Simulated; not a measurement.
**Cd_Mg (+1) in a 72-atom cell of MgF2 (P4_2/mnm)**

One charge state (+1) of a substitutional impurity in MgF2 (P4_2/mnm), run in a cell of 72 host atoms with 1 Mg taken out and 1 Cd put in.

Main program and level: unnamed code; plane-wave PAW DFT, PBEsol; relaxation and single points of a defect supercell at fixed charge in a uniform background.

## (1) The structure

The cell holds 72 atoms: 23 Mg, 48 F and 1 Cd. Its edges and angles: a = 9.279 Å, b = 9.279 Å, c = 9.191 Å, α = 90.0°, β = 90.0°, γ = 90.0°. It derives from MgF2 (space group P4_2/mnm). Nearest the centre at fractional (0.500, 0.500, 0.667): Cd68 at 0.00 Å, F15 at 1.99 Å, F71 at 1.99 Å, F28 at 2.00 Å, F54 at 2.00 Å, F34 at 2.00 Å, F48 at 2.00 Å, Mg62 at 3.06 Å. The cell carries charge +1.

Known beforehand: the electronic dielectric constant, (2.03, 2.03, 2.06), and the static one, (5.73, 5.73, 4.84), from a response run on this crystal (DFPT, PBEsol) at that run's own cell.

The cell's shortest repeat is 9.2 Å.

The run is spin-polarised, with the moment locked to 1 μB.

## (2) Relaxing the atoms, PBEsol

Each atom starts 0.05 Å or so off its site in a random direction: a symmetric start keeps its symmetry, and would miss off-centre moves and Jahn–Teller distortions. Forces are taken at one point at (¼, ¼, ¼). The cell holds 1 electron fewer than the neutral one, with a uniform background that keeps it neutral on the whole. The electron count is odd, so at least one spin is unpaired; this run locks the moment at 1 μB.

A first try with fixed occupations did not converge (80 cycles in all, 2.5 min). This run has a Fermi–Dirac width of 0.01 eV.

qp1_M1.relax_smeared/input.yaml reads:

```yaml
crystal:
  lattice:
    - [9.27873723, 0.0, 0.0]
    - [0.0, 9.27873723, 0.0]
    - [0.0, 0.0, 9.19092355]
  atoms:
    - { symbol: Mg, position: [0.25, 0.25, 0.16666667] }
    - { symbol: Mg, position: [0.0, 0.0, 0.0] }
    - { symbol: F, position: [0.34826869, 0.34826869, 0.0] }
    - { symbol: F, position: [0.40173131, 0.09826869, 0.16666667] }
    - { symbol: F, position: [0.15173131, 0.15173131, 0.0] }
    - { symbol: F, position: [0.09826869, 0.40173131, 0.16666667] }
    - { symbol: Mg, position: [0.25, 0.25, 0.5] }
    - { symbol: Mg, position: [0.0, 0.0, 0.33333333] }
    - { symbol: F, position: [0.34826869, 0.34826869, 0.33333333] }
    - { symbol: F, position: [0.40173131, 0.09826869, 0.5] }
    - { symbol: F, position: [0.15173131, 0.15173131, 0.33333333] }
    - { symbol: F, position: [0.09826869, 0.40173131, 0.5] }
    - { symbol: Mg, position: [0.25, 0.25, 0.83333333] }
    - { symbol: Mg, position: [0.0, 0.0, 0.66666667] }
    - { symbol: F, position: [0.34826869, 0.34826869, 0.66666667] }
    - { symbol: F, position: [0.40173131, 0.09826869, 0.83333333] }
    - { symbol: F, position: [0.15173131, 0.15173131, 0.66666667] }
    - { symbol: F, position: [0.09826869, 0.40173131, 0.83333333] }
    - { symbol: Mg, position: [0.25, 0.75, 0.16666667] }
    - { symbol: Mg, position: [0.0, 0.5, 0.0] }
    - { symbol: F, position: [0.34826869, 0.84826869, 0.0] }
    - { symbol: F, position: [0.40173131, 0.59826869, 0.16666667] }
    - { symbol: F, position: [0.15173131, 0.65173131, 0.0] }
    - { symbol: F, position: [0.09826869, 0.90173131, 0.16666667] }
    - { symbol: Mg, position: [0.25, 0.75, 0.5] }
    - { symbol: Mg, position: [0.0, 0.5, 0.33333333] }
    - { symbol: F, position: [0.34826869, 0.84826869, 0.33333333] }
    - { symbol: F, position: [0.40173131, 0.59826869, 0.5] }
    - { symbol: F, position: [0.15173131, 0.65173131, 0.33333333] }
    - { symbol: F, position: [0.09826869, 0.90173131, 0.5] }
    - { symbol: Mg, position: [0.25, 0.75, 0.83333333] }
    - { symbol: Mg, position: [0.0, 0.5, 0.66666667] }
    - { symbol: F, position: [0.34826869, 0.84826869, 0.66666667] }
    - { symbol: F, position: [0.40173131, 0.59826869, 0.83333333] }
    - { symbol: F, position: [0.15173131, 0.65173131, 0.66666667] }
    - { symbol: F, position: [0.09826869, 0.90173131, 0.83333333] }
    - { symbol: Mg, position: [0.75, 0.25, 0.16666667] }
    - { symbol: Mg, position: [0.5, 0.0, 0.0] }
    - { symbol: F, position: [0.84826869, 0.34826869, 0.0] }
    - { symbol: F, position: [0.90173131, 0.09826869, 0.16666667] }
    - { symbol: F, position: [0.65173131, 0.15173131, 0.0] }
    - { symbol: F, position: [0.59826869, 0.40173131, 0.16666667] }
    - { symbol: Mg, position: [0.75, 0.25, 0.5] }
    - { symbol: Mg, position: [0.5, 0.0, 0.33333333] }
    - { symbol: F, position: [0.84826869, 0.34826869, 0.33333333] }
    - { symbol: F, position: [0.90173131, 0.09826869, 0.5] }
    - { symbol: F, position: [0.65173131, 0.15173131, 0.33333333] }
    - { symbol: F, position: [0.59826869, 0.40173131, 0.5] }
    - { symbol: Mg, position: [0.75, 0.25, 0.83333333] }
    - { symbol: Mg, position: [0.5, 0.0, 0.66666667] }
    - { symbol: F, position: [0.84826869, 0.34826869, 0.66666667] }
    - { symbol: F, position: [0.90173131, 0.09826869, 0.83333333] }
    - { symbol: F, position: [0.65173131, 0.15173131, 0.66666667] }
    - { symbol: F, position: [0.59826869, 0.40173131, 0.83333333] }
    - { symbol: Mg, position: [0.75, 0.75, 0.16666667] }
    - { symbol: Mg, position: [0.5, 0.5, 0.0] }
    - { symbol: F, position: [0.84826869, 0.84826869, 0.0] }
    - { symbol: F, position: [0.90173131, 0.59826869, 0.16666667] }
    - { symbol: F, position: [0.65173131, 0.65173131, 0.0] }
    - { symbol: F, position: [0.59826869, 0.90173131, 0.16666667] }
    - { symbol: Mg, position: [0.75, 0.75, 0.5] }
    - { symbol: Mg, position: [0.5, 0.5, 0.33333333] }
    - { symbol: F, position: [0.84826869, 0.84826869, 0.33333333] }
    - { symbol: F, position: [0.90173131, 0.59826869, 0.5] }
    - { symbol: F, position: [0.65173131, 0.65173131, 0.33333333] }
    - { symbol: F, position: [0.59826869, 0.90173131, 0.5] }
    - { symbol: Mg, position: [0.75, 0.75, 0.83333333] }
    - { symbol: Cd, position: [0.5, 0.5, 0.66666667] }
    - { symbol: F, position: [0.84826869, 0.84826869, 0.66666667] }
    - { symbol: F, position: [0.90173131, 0.59826869, 0.83333333] }
    - { symbol: F, position: [0.65173131, 0.65173131, 0.66666667] }
    - { symbol: F, position: [0.59826869, 0.90173131, 0.83333333] }
  host:
    repeats: [2, 2, 3]
    atoms:
      - { symbol: Mg, position: [0.5, 0.5, 0.5] }
      - { symbol: Mg, position: [0.0, 0.0, 0.0] }
      - { symbol: F, position: [0.69653738, 0.69653738, 0.0] }
      - { symbol: F, position: [0.80346262, 0.19653738, 0.5] }
      - { symbol: F, position: [0.30346262, 0.30346262, 0.0] }
      - { symbol: F, position: [0.19653738, 0.80346262, 0.5] }
total_charge: 1
basis:
  ecutwfc: 420
  xc_grid: 2
hamiltonian:
  xc: pbesol
  pseudopotentials: { kind: paw, paw: { folder: soft_1 }, xc_functional: pbe }
kpoints:
  mp_grid: { grid: [1, 1, 1], shift: [0.25, 0.25, 0.25] }
magnetization:
  spin_polarized: true
  initial_magnetization: 1
  spin_locking: { lock_magnetization: hard }
scf:
  occupations: { method: fermi_dirac, width: 0.01 }
  max_iter: 80
output:
  forces: true
  charged_corrections:
    epsilon: [2.03, 2.03, 2.06]
    static_epsilon: [5.73, 5.73, 4.84]
    defect_position: [0.5, 0.5, 0.666667]
relax:
  f_tol: 0.02
  max_steps: 80
  random_displacement: { amplitude: 0.05, seed: 3852 }
checkpoint:
  write: "../qp1_M1.relax_smeared.run"
  compress: false
  write_wavefunctions: true
  write_every: 100000
```

Launch:

```
> dft run input.yaml --threads 4 --pin off --max-ram 7536MiB --backend cpu --events-out ev --progress --plain --runs-dir out
```

Numbers of over 12 decimals in the logs are rounded to 6 here.

What it wrote:

```text
[... repeated set-up lines and file paths are left out, and long positions are rounded to six places ...]
Engine: dft, aarch64-unknown-linux-gnu
Pseudopotentials: kind: paw
Pseudopotential: Mg, paw, valence charge 10, recommended cutoff 420 eV (normal), soft_1/Mg.paw
Pseudopotential: F, paw, valence charge 7, recommended cutoff 420 eV (normal), soft_1/F.paw
Pseudopotential: Cd, paw, valence charge 20, recommended cutoff 420 eV (normal), soft_1/Cd.paw
Functional definition: PBEsol
  exchange = pbesol_x
  correlation = pbesol_c
Crystal: 72 atoms, lattice volume = 791.292 Å³
Basis set: ecut = 420 eV, 15483 PW (Γ), exchange–correlation on 128×128×128 points (8 copies of the dense FFT grid, shifted against one another)
Bands: 365, of which v1, the nominal top of the filled ones, is band 293 counted from 1 (292 counted from 0)
Symmetry: 1 space group operations
k-points: 1
Non-local potential: Mg, projectors of the file, l = 0: 3, l = 1: 2, l = 2: 1
Non-local potential: F, projectors of the file, l = 0: 2, l = 1: 2, l = 2: 1
Non-local potential: Cd, projectors of the file, l = 0: 3, l = 1: 2, l = 2: 2, l = 3: 1
PAW form: soft (Blöchl's): semilocal exchange-correlation on the pseudo side does not see the compensation charge
PAW frozen core: Mg, regenerated for the run's functional, and the local potential with it (the file was generated under x = pbe(κ = 0.804, μ = 0.219515), c = pbe(β = 0.066725))
PAW frozen core: F, regenerated for the run's functional, and the local potential with it (the file was generated under x = pbe(κ = 0.804, μ = 0.219515), c = pbe(β = 0.066725))
PAW frozen core: Cd, regenerated for the run's functional, and the local potential with it (the file was generated under x = pbe(κ = 0.804, μ = 0.219515), c = pbe(β = 0.066725))
PAW one-centre angular grid: Mg, 110 points (default); XC on 64 Gauss nodes
PAW one-centre angular grid: F, 110 points (default); XC on 64 Gauss nodes
PAW one-centre angular grid: Cd, 590 points (default); XC on 64 Gauss nodes
Initial density: superposition of atomic densities (chi_scale 0.1, normalization cell, long waves kept (reshape's long-wave potential 0.52 eV rms))
Starting moments: Σ|m| = 1 μB on 72 of 72 sites
Initial wavefunctions: pseudopotential atomic-orbital guess
Functional: x = pbesol(κ = 0.804, μ = 0.123457), c = pbesol(β = 0.046)
SCF iter   1: F=—  HF=-90735.125165 eV  |F-HF|=—  |Δ(HF+E_count)|=         —  Δρ=6.52e-2 (↑6.20e-2 ↓6.52e-2)  dr2=9.79e1  dr2_m=2.11e-1  M=1.000 μB ∫|m|=1.051 μB  β_m=0.30  ethr=3.10e-3  ⟨swp⟩=6.0  Hψ=2842  notcnv=0  defer=44
preconditioner: auto → Resta (q_TF=auto, 2.594 Å⁻¹)  ε∞=3.0  [insulator: Δε(μ)=0.195 eV  Ē_g=18.444 eV  σ=0.010 eV  W_gap=1.00  n_scr=250 (ndim 8)  ℏωp=26.2 eV  f_vac=0.006  D(μ)=0.01/eV (n_scr^D=0)  ε∞_Penn≈3.0]
spin=Collinear: Resta preconditioning applied to the charge; magnetization (m = ρ↑ − ρ↓) channel mixes plain (no charge-response kernel on spin).
SCF iter   2: F=—  HF=-90710.970008 eV  |F-HF|=—  |Δ(HF+E_count)|=    2.42e1  Δρ=3.75e-2 (↑3.56e-2 ↓3.75e-2)  dr2=3.76e1  dr2_m=4.04e-2  M=1.000 μB ∫|m|=1.049 μB  β_m=0.49  ethr=3.10e-3  ⟨swp⟩=3.0  Hψ=1438  notcnv=0  defer=136
SCF iter   3: F=—  HF=-90700.414179 eV  |F-HF|=—  |Δ(HF+E_count)|=    1.06e1  Δρ=1.95e-2 (↑1.18e-2 ↓1.95e-2)  dr2=6.08e0  dr2_m=4.13e-1  M=1.000 μB ∫|m|=1.150 μB  β_m=0.56  ethr=3.10e-3  ⟨swp⟩=3.0  Hψ=1440  notcnv=0  defer=136
SCF iter   4: F=—  HF=-90699.519108 eV  |F-HF|=—  |Δ(HF+E_count)|=   8.95e-1  Δρ=1.33e-2 (↑6.90e-3 ↓1.33e-2)  dr2=2.35e0  dr2_m=2.32e-1  M=1.000 μB ∫|m|=1.112 μB  β_m=0.64  ethr=1.04e-3  ⟨swp⟩=2.0  Hψ=1386  notcnv=0  defer=136
SCF iter   5: F=—  HF=-90699.524164 eV  |F-HF|=—  |Δ(HF+E_count)|=   5.06e-3  Δρ=1.42e-2 (↑5.54e-3 ↓1.42e-2)  dr2=2.03e0  dr2_m=1.89e-1  M=1.000 μB ∫|m|=1.101 μB  β_m=0.52  ethr=4.02e-4  ⟨swp⟩=3.0  Hψ=1318  notcnv=0  defer=136
SCF iter   6: F=—  HF=-90699.155855 eV  |F-HF|=—  |Δ(HF+E_count)|=   3.68e-1  Δρ=1.50e-2 (↑1.44e-3 ↓1.50e-2)  dr2=2.76e0  dr2_m=3.96e-1  M=1.000 μB ∫|m|=1.127 μB  β_m=0.59  ethr=3.47e-4  ⟨swp⟩=3.0  Hψ=1001  notcnv=0  defer=136
SCF iter   7: F=—  HF=-90699.116407 eV  |F-HF|=—  |Δ(HF+E_count)|=   3.94e-2  Δρ=6.09e-3 (↑1.52e-3 ↓6.09e-3)  dr2=3.42e-1  dr2_m=6.05e-2  M=1.000 μB ∫|m|=1.093 μB  β_m=0.58  ethr=3.47e-4  ⟨swp⟩=2.0  Hψ=848  notcnv=0  defer=136
SCF iter   8: F=—  HF=-90699.179638 eV  |F-HF|=—  |Δ(HF+E_count)|=   6.32e-2  Δρ=1.03e-2 (↑1.38e-3 ↓1.03e-2)  dr2=8.06e-1  dr2_m=1.62e-1  M=1.000 μB ∫|m|=1.117 μB  β_m=0.39  ethr=5.84e-5  ⟨swp⟩=3.0  Hψ=1076  notcnv=0  defer=136  recentre
SCF iter   9: F=—  HF=-90699.101378 eV  |F-HF|=—  |Δ(HF+E_count)|=   7.83e-2  Δρ=3.10e-3 (↑7.02e-4 ↓3.10e-3)  dr2=1.04e-1  dr2_m=1.38e-2  M=1.000 μB ∫|m|=1.082 μB  β_m=0.52  ethr=5.84e-5  ⟨swp⟩=2.0  Hψ=1236  notcnv=0  defer=136
SCF iter  10: F=—  HF=-90699.110445 eV  |F-HF|=—  |Δ(HF+E_count)|=   9.07e-3  Δρ=6.03e-3 (↑2.84e-4 ↓6.03e-3)  dr2=2.34e-1  dr2_m=6.47e-2  M=1.000 μB ∫|m|=1.090 μB  β_m=0.42  ethr=1.78e-5  ⟨swp⟩=3.0  Hψ=881  notcnv=0  defer=136  recentre
SCF iter  11: F=—  HF=-90699.100312 eV  |F-HF|=—  |Δ(HF+E_count)|=   1.01e-2  Δρ=2.04e-3 (↑2.84e-4 ↓2.04e-3)  dr2=4.07e-2  dr2_m=6.97e-3  M=1.000 μB ∫|m|=1.078 μB  β_m=0.46  ethr=1.78e-5  ⟨swp⟩=2.0  Hψ=752  notcnv=0  defer=136
[...]
relax step   1: F+E_penalty+E_count = -90699.10082072 eV  Δ(F+E_penalty+E_count) = +0.000e0 eV  max|allowed force component| = 2.212e0 eV/Å  Δτ_max = 0.0000 Å  (20 SCF iters, dr2 threshold 1.00e-5 eV, accepted)
[...]
relax step   2: F+E_penalty+E_count = -90700.19531319 eV  Δ(F+E_penalty+E_count) = -1.094e0 eV  max|allowed force component| = 8.368e-1 eV/Å  Δτ_max = 0.0853 Å  (12 SCF iters, dr2 threshold 1.00e-4 eV, accepted)
relax step   3: F+E_penalty+E_count = -90700.70402716 eV  Δ(F+E_penalty+E_count) = -5.087e-1 eV  max|allowed force component| = 1.713e-1 eV/Å  Δτ_max = 0.0865 Å  (15 SCF iters, dr2 threshold 4.38e-5 eV, accepted)
relax step   4: F+E_penalty+E_count = -90700.72394926 eV  Δ(F+E_penalty+E_count) = -1.992e-2 eV  max|allowed force component| = 4.924e-2 eV/Å  Δτ_max = 0.0327 Å  (14 SCF iters, dr2 threshold 1.83e-6 eV, accepted)
[...]
relax step   5: F+E_penalty+E_count = -90700.72526780 eV  Δ(F+E_penalty+E_count) = -1.319e-3 eV  max|allowed force component| = 1.337e-2 eV/Å  Δτ_max = 0.0057 Å  (16 SCF iters, accepted)
NSCF: frozen V_eff on 1 k-points
the band table was solved once a step of the walk had ended and its energy, with any forces and stress, was formed, with the checks that follow a solve (2704 applications of the Hamiltonian). They found nothing against the state; [...]
SCF converged after 16 iterations
Stability checked in part: among states of this total moment the steps that led to this state did not find it unstable. No probe was made; neither looks for a lower state of another moment (fixed_total_moment; see scf.lower_state_search)
Magnetization: 1.0000 μB (293.0000 up, 292.0000 down)
Absolute magnetization: 1.0834 μB (∫|ρ↑−ρ↓|, with the PAW one-centre terms)
Spin contamination: 0.0003 ħ² per cell (⟨S²⟩ above its minimum at these occupations)
Per-site moments (μB) at R_I (Å): [(-0.000157408, 0.820725), (-8.032772594375523e-5, 0.814777), (0.014203, 0.824170), [... 69 left out ...]
Free energy (F): -90700.725268 eV
Harris-Foulkes:  -90700.725268 eV  (|F-HF|=2.10e-9)
Internal energy: -90700.712663 eV  (E = F + TS)
E sigma→0 (E₀):  -90700.718965 eV
Entropy (-TS):   -0.012605 eV (-0.175 meV/atom)
Fermi energy:    2.373908 (↑ 5.755587, ↓ 2.373859) eV
--- Per-component energies (eV) ---
  E_band       = -9969.094039
  E_kinetic    = 11604.849209
  E_local      = -68071.423808  (includes V_loc(G=0)·N_el)
  E_nonlocal   = 8818.339325
  E_hartree    = 24207.141241
  E_xc         = -4426.469059
  E_vxc        = -5711.991544  (∫ρ·V_xc dr)
  E_paw        = -20212.679548  (= ΣΔE_a)
  E_vpaw       = -5023.179114  (= ΣTr[D̂ρ^β])
  E_aug_tail   = 0.029786  (compensation charges beyond the density's cutoff)
  E_ewald      = -42624.232851
  E_core_change = 3.733042  (= ΣΔE_core)
  E_smearing   = -0.012605  (= −TS)
  E_closure    = 0.000000  (closes the sum)
  E_deformation_potential = 13.034078  (in the stress; not in F)
  Σ components = -90700.725268   (vs F -90700.725268, Δ=0.00e0)
--- Forces (eV/Å), atoms counted from 1 ---
  atom   1  Mg     0.00069383     0.00290787    -0.00177942
  atom   2  Mg     0.00113704    -0.00158292    -0.00325729
  [... 12 atoms left out ...]
  atom  15  F     -0.00513389    -0.00499603    -0.00189093
  [... 12 atoms left out ...]
  atom  28  F      0.01237740    -0.00781006     0.00759300
  [... 5 atoms left out ...]
  atom  34  F      0.00359957    -0.00506707    -0.00368920
  atom  35  F     -0.00217862     0.00204251    -0.00116299
  [... 12 atoms left out ...]
  atom  48  F     -0.00370644     0.00752308     0.00345513
  [... 5 atoms left out ...]
  atom  54  F     -0.00574086     0.00435938    -0.00696887
  [... 1 atom left out ...]
  atom  56  Mg     0.00104869     0.00384113    -0.00561172
  [... 5 atoms left out ...]
  atom  62  Mg    -0.00084098    -0.00637003     0.00758544
  [... 5 atoms left out ...]
  atom  68  Cd    -0.00472723    -0.00064758    -0.00483194
  [... 2 atoms left out ...]
  atom  71  F      0.00489794     0.00734111    -0.00018545
  [... 1 atom left out ...]
  max |Σ_I F_I| component: 1.69e-6 eV/Å
--- Charged-cell corrections in eV (Makov–Payne, q = +1.000 e, ε = [5.730, 5.730, 4.840]) ---
  F (periodic)     = -90700.725268  (uncorrected; the corrections below are reported, never added to it)
  E_corr1          = +0.406973  (monopole, q²α_M/2ε̄L, of the cell on which ε is isotropic)
  F Makov-Payne    = -90700.318295  (F + E_corr1; no measured alignment; for a localised charge, not one spread in a band: unchecked)
  no potential alignment in this run, which stands beside a crystal: run the host's input off dft write-host-input, and read the two finished runs by dft place-levels (neither reads a slab, a wire or a sheet, whose cell leaves a vacuum)
--- Band table (eV) ---
  k-point 0 ↑: bands = ["-96.1935", "-67.9340", "-67.9335", "-67.9329", [... 357 left out ...] "18.0664", "18.0983", "18.1767", "18.1940"]
  k-point 0 ↓: bands = ["-96.0908", "-67.9342", "-67.9336", "-67.9331", [... 357 left out ...] "18.0735", "18.1041", "18.1834", "18.1991"]
--- Relaxed structure (5 steps of the walk, 5 accepted, 0 SCFs on fresh bases) ---
  F+E_penalty+E_count = -90700.72526780 eV   max|allowed force component| = 1.337e-2 eV/Å
  atoms:
    - { symbol: Mg, position: [0.250431, 0.249825, 0.165737] }
    - { symbol: Mg, position: [1.856725738514592e-5, -0.000417, 0.000259] }
    [... 12 atoms left out ...]
    - { symbol: F, position: [0.338847, 0.338322, 0.665278] }
    [... 12 atoms left out ...]
    - { symbol: F, position: [0.397976, 0.604411, 0.482198] }
    [... 5 atoms left out ...]
    - { symbol: F, position: [0.395157, 0.601379, 0.848602] }
    - { symbol: F, position: [0.154754, 0.649454, 0.665372] }
    [... 12 atoms left out ...]
    - { symbol: F, position: [0.604874, 0.397420, 0.482239] }
    [... 5 atoms left out ...]
    - { symbol: F, position: [0.601975, 0.394393, 0.848828] }
    [... 1 atom left out ...]
    - { symbol: Mg, position: [0.499932, 0.499255, 0.005267] }
    [... 5 atoms left out ...]
    - { symbol: Mg, position: [0.500055, 0.499676, 0.325650] }
    [... 5 atoms left out ...]
    - { symbol: Cd, position: [0.500115, 0.499388, 0.665485] }
    [... 2 atoms left out ...]
    - { symbol: F, position: [0.661328, 0.660445, 0.665670] }
    [... 1 atom left out ...]
```

The job ended after 4 min (4 threads of Arm Neoverse V1, shared host; peak memory 3.2 GiB; 16 min of CPU time).

Relaxation path:

```tsv
step	energy less that of the first step (eV)	largest force component (eV/Å)
1	0.0000	2.2120
2	-1.0945	0.8368
3	-1.6032	0.1713
4	-1.6231	0.0492
5	-1.6244	0.0134
```

The atoms that moved most (Å, from the sites as typed, ahead of the random displacement, the mean shift of all atoms taken out):

```tsv
atom	dx	dy	dz	length
F54	0.034	-0.063	0.154	0.169
F28	-0.035	0.062	-0.152	0.168
F48	0.061	-0.035	-0.152	0.168
F34	-0.061	0.034	0.151	0.167
F15	-0.088	-0.087	-0.002	0.124
F71	0.089	0.086	0.002	0.124
Mg7	-0.047	-0.046	-0.033	0.073
Mg13	-0.046	-0.046	0.033	0.073
```

The largest force component ends at 0.0134 eV/Å, within the tolerance of 0.02 eV/Å. The energy fell by 1.62 eV, counted from the randomly displaced start.

Neighbours of Cd68 at the end:

```tsv
atom	distance (Å)
F71	2.114
F15	2.115
F48	2.163
F34	2.163
F54	2.164
F28	2.165
Mg56	3.123
Mg62	3.123
```

(Part 1 of 2 ends here.)

[Logs are printed without paths, hosts, clocks, repeated set-up lines and the standing remarks that a program may print on its own settings, such as how far it seeks lower states.]

[Hosts, paths, dates, database ids (printed as entryN), source tags and the programs' standing remarks are cut or masked in the printed files.]

[A defect's name tells the site on which it was built; relaxed atoms can leave that site.]

[For some hosts the program warned that the k-mesh of the response run may be too coarse for force constants and the static dielectric constant; such warnings are not shown here.]
